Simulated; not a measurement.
# Quasi-harmonic thermodynamics of TiCo (Pm-3m), part 3 of 3

How much does TiCo expand with temperature? The starting cell is a computed one from a database.

DFT PBE, scalar-relativistic, plane waves, PAW.

So far. Step 4 (Tight relaxation): The residual pressure is -0.0010 GPa, small enough for phonons. Step 6 (Phonons on strained cells): At 298 K the volume expansion is 23.8 × 10⁻⁶/K and B_T is 158 GPa. The q-mesh is coarse, so this is a first estimate. The program raised the cutoff to 487.2 eV by itself: with no cutoff typed, the study takes about 1.16 times the default for its relaxations and scales it with the volume for the phonons. The relaxed cell has a = 2.985 Å (conventional setting).

## 7. The quasi-harmonic study, q-mesh 4×4×4

Thermal expansion follows from how the free energy of the vibrations (and of the electrons in a metal) changes with strain, so the program makes strained cells, their phonons and a fit in one run.

Contents of input.yaml:

```yaml
crystal:
  lattice:
    - [2.9854663225, 0.0, 0.0]
    - [0.0, 2.9854663225, 0.0]
    - [0.0, 0.0, 2.9854663225]
  atoms:
    - { symbol: Ti, position: [0.0, 0.0, 0.0] }
    - { symbol: Co, position: [0.5, 0.5, 0.5], spin: 1.07 }
kpoints:
  mp_grid: { grid: [16, 16, 16] }
hamiltonian:
  xc: pbe
scf:
  occupations: { method: gaussian, width: 0.15 }
  lower_state_search: "off"
output:
  eigenvalues: true
  populations: true
magnetization:
  spin_polarized: true
phonons:
  method: dfpt
  qmesh: [4, 4, 4]
  temperatures: { t_max: 900.0, t_step: 50 }
  thermal_expansion: {}
```

Run with:

```
> dft run input.yaml --threads 4 --pin off --max-ram 8192MiB --backend cpu --events-out ev --progress --plain --runs-dir out
```

Numbers of over 12 decimals in the logs are rounded to 6 here.

Log:

```text
The last accepted step is kept in <dir> (removed where the run ends without a failure and the disk answers)
Engine: dft, aarch64-unknown-linux-gnu
Pseudopotentials: kind: paw
Pseudopotential: Ti, paw, valence charge 12, recommended cutoff 420 eV (normal), Ti.paw
Pseudopotential: Co, paw, valence charge 17, recommended cutoff 420 eV (normal), Co.paw
Functional definition: PBE
  parameter kappa = 0.804
  parameter beta = 0.066725
  exchange = pbe_x(kappa = kappa, mu = beta*pi^2/3)
  correlation = pbe_c(beta = beta)
Crystal: 2 atoms, lattice volume = 26.609 Å³
Basis set: ecut = 487.2 eV, 619 PW (Γ), exchange–correlation on 48×48×48 points (8 copies of the dense FFT grid, shifted against one another)
Bands: 20, of which v1, the nominal top of the filled ones, is band 15 counted from 1 (14 counted from 0)
Symmetry: 48 space group operations
Space group: Pm-3m (ITA 221), of the structure as read, at distance tolerance 3.0e-5 Å
Magnetic group: BNS 221.92 (UNI 1594), of the structure as read, at distance tolerance 3.0e-5 Å
k-points: 165 of 4096
Non-local potential: Ti, projectors of the file, l = 0: 3, l = 1: 2, l = 2: 3, l = 3: 1
Non-local potential: Co, projectors of the file, l = 0: 3, l = 1: 2, l = 2: 3, l = 3: 1
PAW form: soft (Blöchl's): semilocal exchange-correlation on the pseudo side does not see the compensation charge
PAW one-centre angular grid: Ti, 590 points (default); XC on 64 Gauss nodes
PAW one-centre angular grid: Co, 590 points (default); XC on 64 Gauss nodes
Initial density: superposition of atomic densities (chi_scale 0.1, normalization cell)
Starting moments: Σ|m| = 1.07 μB on 1 of 2 sites
Initial wavefunctions: pseudopotential atomic-orbital guess
Functional: x = pbe(κ = 0.804, μ = 0.219515), c = pbe(β = 0.066725)
SCF iter   1: F=—  HF=-7627.783636 eV  |F-HF|=—  |Δ(HF+E_count)|=         —  Δρ=1.43e-1 (↑6.47e-2 ↓1.43e-1)  dr2=1.21e1  dr2_m=6.73e-1  M=0.318 μB ∫|m|=0.455 μB  β_m=0.30  ethr=3.10e-3  ⟨swp⟩=3.8  Hψ=24378  notcnv=0
preconditioner: auto → none  [metal: Δε(μ)=0.003 eV  Ē_g=5.736 eV  σ=0.150 eV  W_gap=0.01  n_scr=6 (ndim 8)  ℏωp=26.0 eV  f_vac=0.000  D(μ)=1.72/eV (n_scr^D=18)  sad-step TF]
SCF iter   2: F=—  HF=-7627.420089 eV  |F-HF|=—  |Δ(HF+E_count)|=   3.64e-1  Δρ=1.39e-1 (↑1.16e-1 ↓1.39e-1)  dr2=1.10e1  dr2_m=5.72e-2  M=0.813 μB ∫|m|=0.987 μB  β_m=1.00  ethr=3.10e-3  ⟨swp⟩=2.8  Hψ=16151  notcnv=0  defer=198
SCF iter   3: F=—  HF=-7626.642266 eV  |F-HF|=—  |Δ(HF+E_count)|=   7.78e-1  Δρ=2.97e-2 (↑1.53e-2 ↓2.97e-2)  dr2=4.84e-1  dr2_m=5.74e-2  M=0.619 μB ∫|m|=0.813 μB  β_m=0.30  ethr=3.10e-3  ⟨swp⟩=2.2  Hψ=15410  notcnv=0  defer=65
[...]
SCF 1 converged in 28 iterations: F = -7626.636429 eV  dr2 = 4.38e-14
[...]
relax step   1: F+E_penalty+E_count = -7626.63642900 eV  Δ(F+E_penalty+E_count) = +0.000e0 eV  max|allowed force component| = 5.706e-29 eV/Å  Δτ_max = 0.0000 Å  (28 SCF iters, accepted)
SCF converged after 28 iterations
Magnetization: 0.8703 μB (14.9351 up, 14.0649 down)
Absolute magnetization: 1.1010 μB (∫|ρ↑−ρ↓|, with the PAW one-centre terms)
Spin contamination: 0.0756 ħ² per cell (⟨S²⟩ above its minimum at these occupations)
Per-site moments (μB) at R_I (Å): [(-0.035482, 1.066514), (0.977174, 1.066514)]
Free energy (F): -7626.636429 eV
Harris-Foulkes:  -7626.636429 eV  (|F-HF|=9.09e-13)
Internal energy: -7626.618851 eV  (E = F + TS)
E sigma→0 (E₀):  -7626.627640 eV
Entropy (-TS):   -0.017578 eV (-8.789 meV/atom)
Fermi energy:    16.656329 eV
--- Per-component energies (eV) ---
  E_band       = -404.736520
  E_kinetic    = 729.260524
  E_local      = -3881.975419  (includes V_loc(G=0)·N_el)
  E_nonlocal   = 459.881340
  E_hartree    = 1638.573545
  E_xc         = -257.703612
  E_vxc        = -328.761357  (∫ρ·V_xc dr)
  E_paw        = -2562.795954  (= ΣΔE_a)
  E_vpaw       = -660.288858  (= ΣTr[D̂ρ^β])
  E_aug_tail   = 0.000150  (compensation charges beyond the density's cutoff)
  E_ewald      = -3751.859424
  E_smearing   = -0.017578  (= −TS)
  E_closure    = 0.000000  (closes the sum)
  Σ components = -7626.636429   (vs F -7626.636429, Δ=0.00e0)
--- Forces (eV/Å), atoms counted from 1 ---
  atom   1  Ti    -0.00000000     0.00000000     0.00000000
  atom   2  Co     0.00000000    -0.00000000     0.00000000
  max |Σ_I F_I| component: 1.13e-28 eV/Å
--- Stress (GPa, compression-positive) ---
       -0.010814      -0.000000      -0.000000
        0.000000      -0.010814       0.000000
        0.000000      -0.000000      -0.010814
  P = ⅓ Tr σ = -0.0108 GPa (-0.108 kbar)
--- Band table (eV; the first three rows and the last of 330) ---
  k-point 0 ↑: bands = [... 11 lower, 14.7758, 14.7758, 14.7758, 17.1477, 17.1477, 19.3508, 19.3508, 19.3508, ... 1 higher]
  k-point 1 ↑: bands = [... 11 lower, 14.7698, 14.7698, 14.7881, 17.1143, 17.1617, 19.2430, 19.2430, 19.3353, ... 1 higher]
  k-point 2 ↑: bands = [... 11 lower, 14.7533, 14.7533, 14.8237, 17.0162, 17.1944, 18.9601, 18.9601, 19.2911, ... 1 higher]
  k-point 164 ↓: bands = [... 11 lower, 14.5475, 14.5475, 14.5475, 16.7374, 16.7374, 19.8073, 19.8073, 23.7952, ... 1 higher]
── thermal expansion: 3 new cells, 3 in all ──
thermal expansion: relaxation of cell 2
thermal expansion: relaxation of cell 3
── thermal expansion: 2 new cells, 5 in all ──
thermal expansion: relaxation of cell 4
thermal expansion: electrons of cell 4
thermal expansion: phonons of cell 4
WARN: thermal expansion, phonons of cell 4: eigensolver did not converge (k=9): 1 band(s) unlocked after 20 sweeps at ethr=1.00e-12 eV (lowest unlocked band 19, counted from 0; max residual 2.16e-6 eV among the unlocked bands, 2.16e-6 eV over every band)
thermal expansion, phonons of cell 4: phonons.qmesh, q = [0.0000, 0.2500, 0.2500]: its response loops start from zero, take more passes and end by a threshold: the memory limit or budget leaves too little room for the subspace of the ground state's own states beside the solves, or none could be made (phonons.method)
```

The job ended after 48 min (4 threads of Arm Neoverse V1, shared host; peak memory 5.4 GiB).

The run was cut off at its time limit.

## 8. Results

```json
{"settings of these figures": "PBE, 487.2 eV, k 16×16×16, q 2×2×2", "volume expansion coefficient at 298 K": "23.82 1e-6/K", "C_P at 298 K": "23.91 J/mol-atom/K", "entropy at 298 K": "29.36 J/mol-atom/K", "isothermal bulk modulus at 298 K": "158.5 GPa", "Grüneisen parameter at 298 K": "1.288", "volume at 298 K": "13.42 Å³/atom", "principal linear expansion coefficients at 298 K": "7.941, 7.941, 7.941 1e-6/K"}
```

Near room temperature TiCo expands by 23.8 × 10⁻⁶/K in volume by PBE, with C_P = 23.9 J/(mol K) per mole of atoms and B_T = 158 GPa. The q-mesh is coarse, and the expansion can converge slowly with it. C_P at room temperature is 96 % of the classical 3R an atom. In this metal the study includes the electrons' free energy, which adds a term that grows with temperature, so the heat capacities need not level off at 3R. The log notes that a few bands missed the eigensolver's threshold in the phonon runs. The program's search for a lower electronic state was switched off, so the magnetic state used is not shown to be the lowest.

[Logs are printed without paths, hosts, clocks, repeated set-up lines and the standing remarks that a program may print on its own settings, such as how far it seeks lower states.]

[Hosts, paths, dates, database ids (printed as entryN), source tags and the programs' standing remarks are cut or masked in the printed files.]

[A step with changed settings may run another functional than the one named; its input shows which.]

[Pressures of single members of a volume series are the stress at the run's cutoff; with an incomplete basis they can lie off −dE/dV of the same runs, and they are not shown converged.]
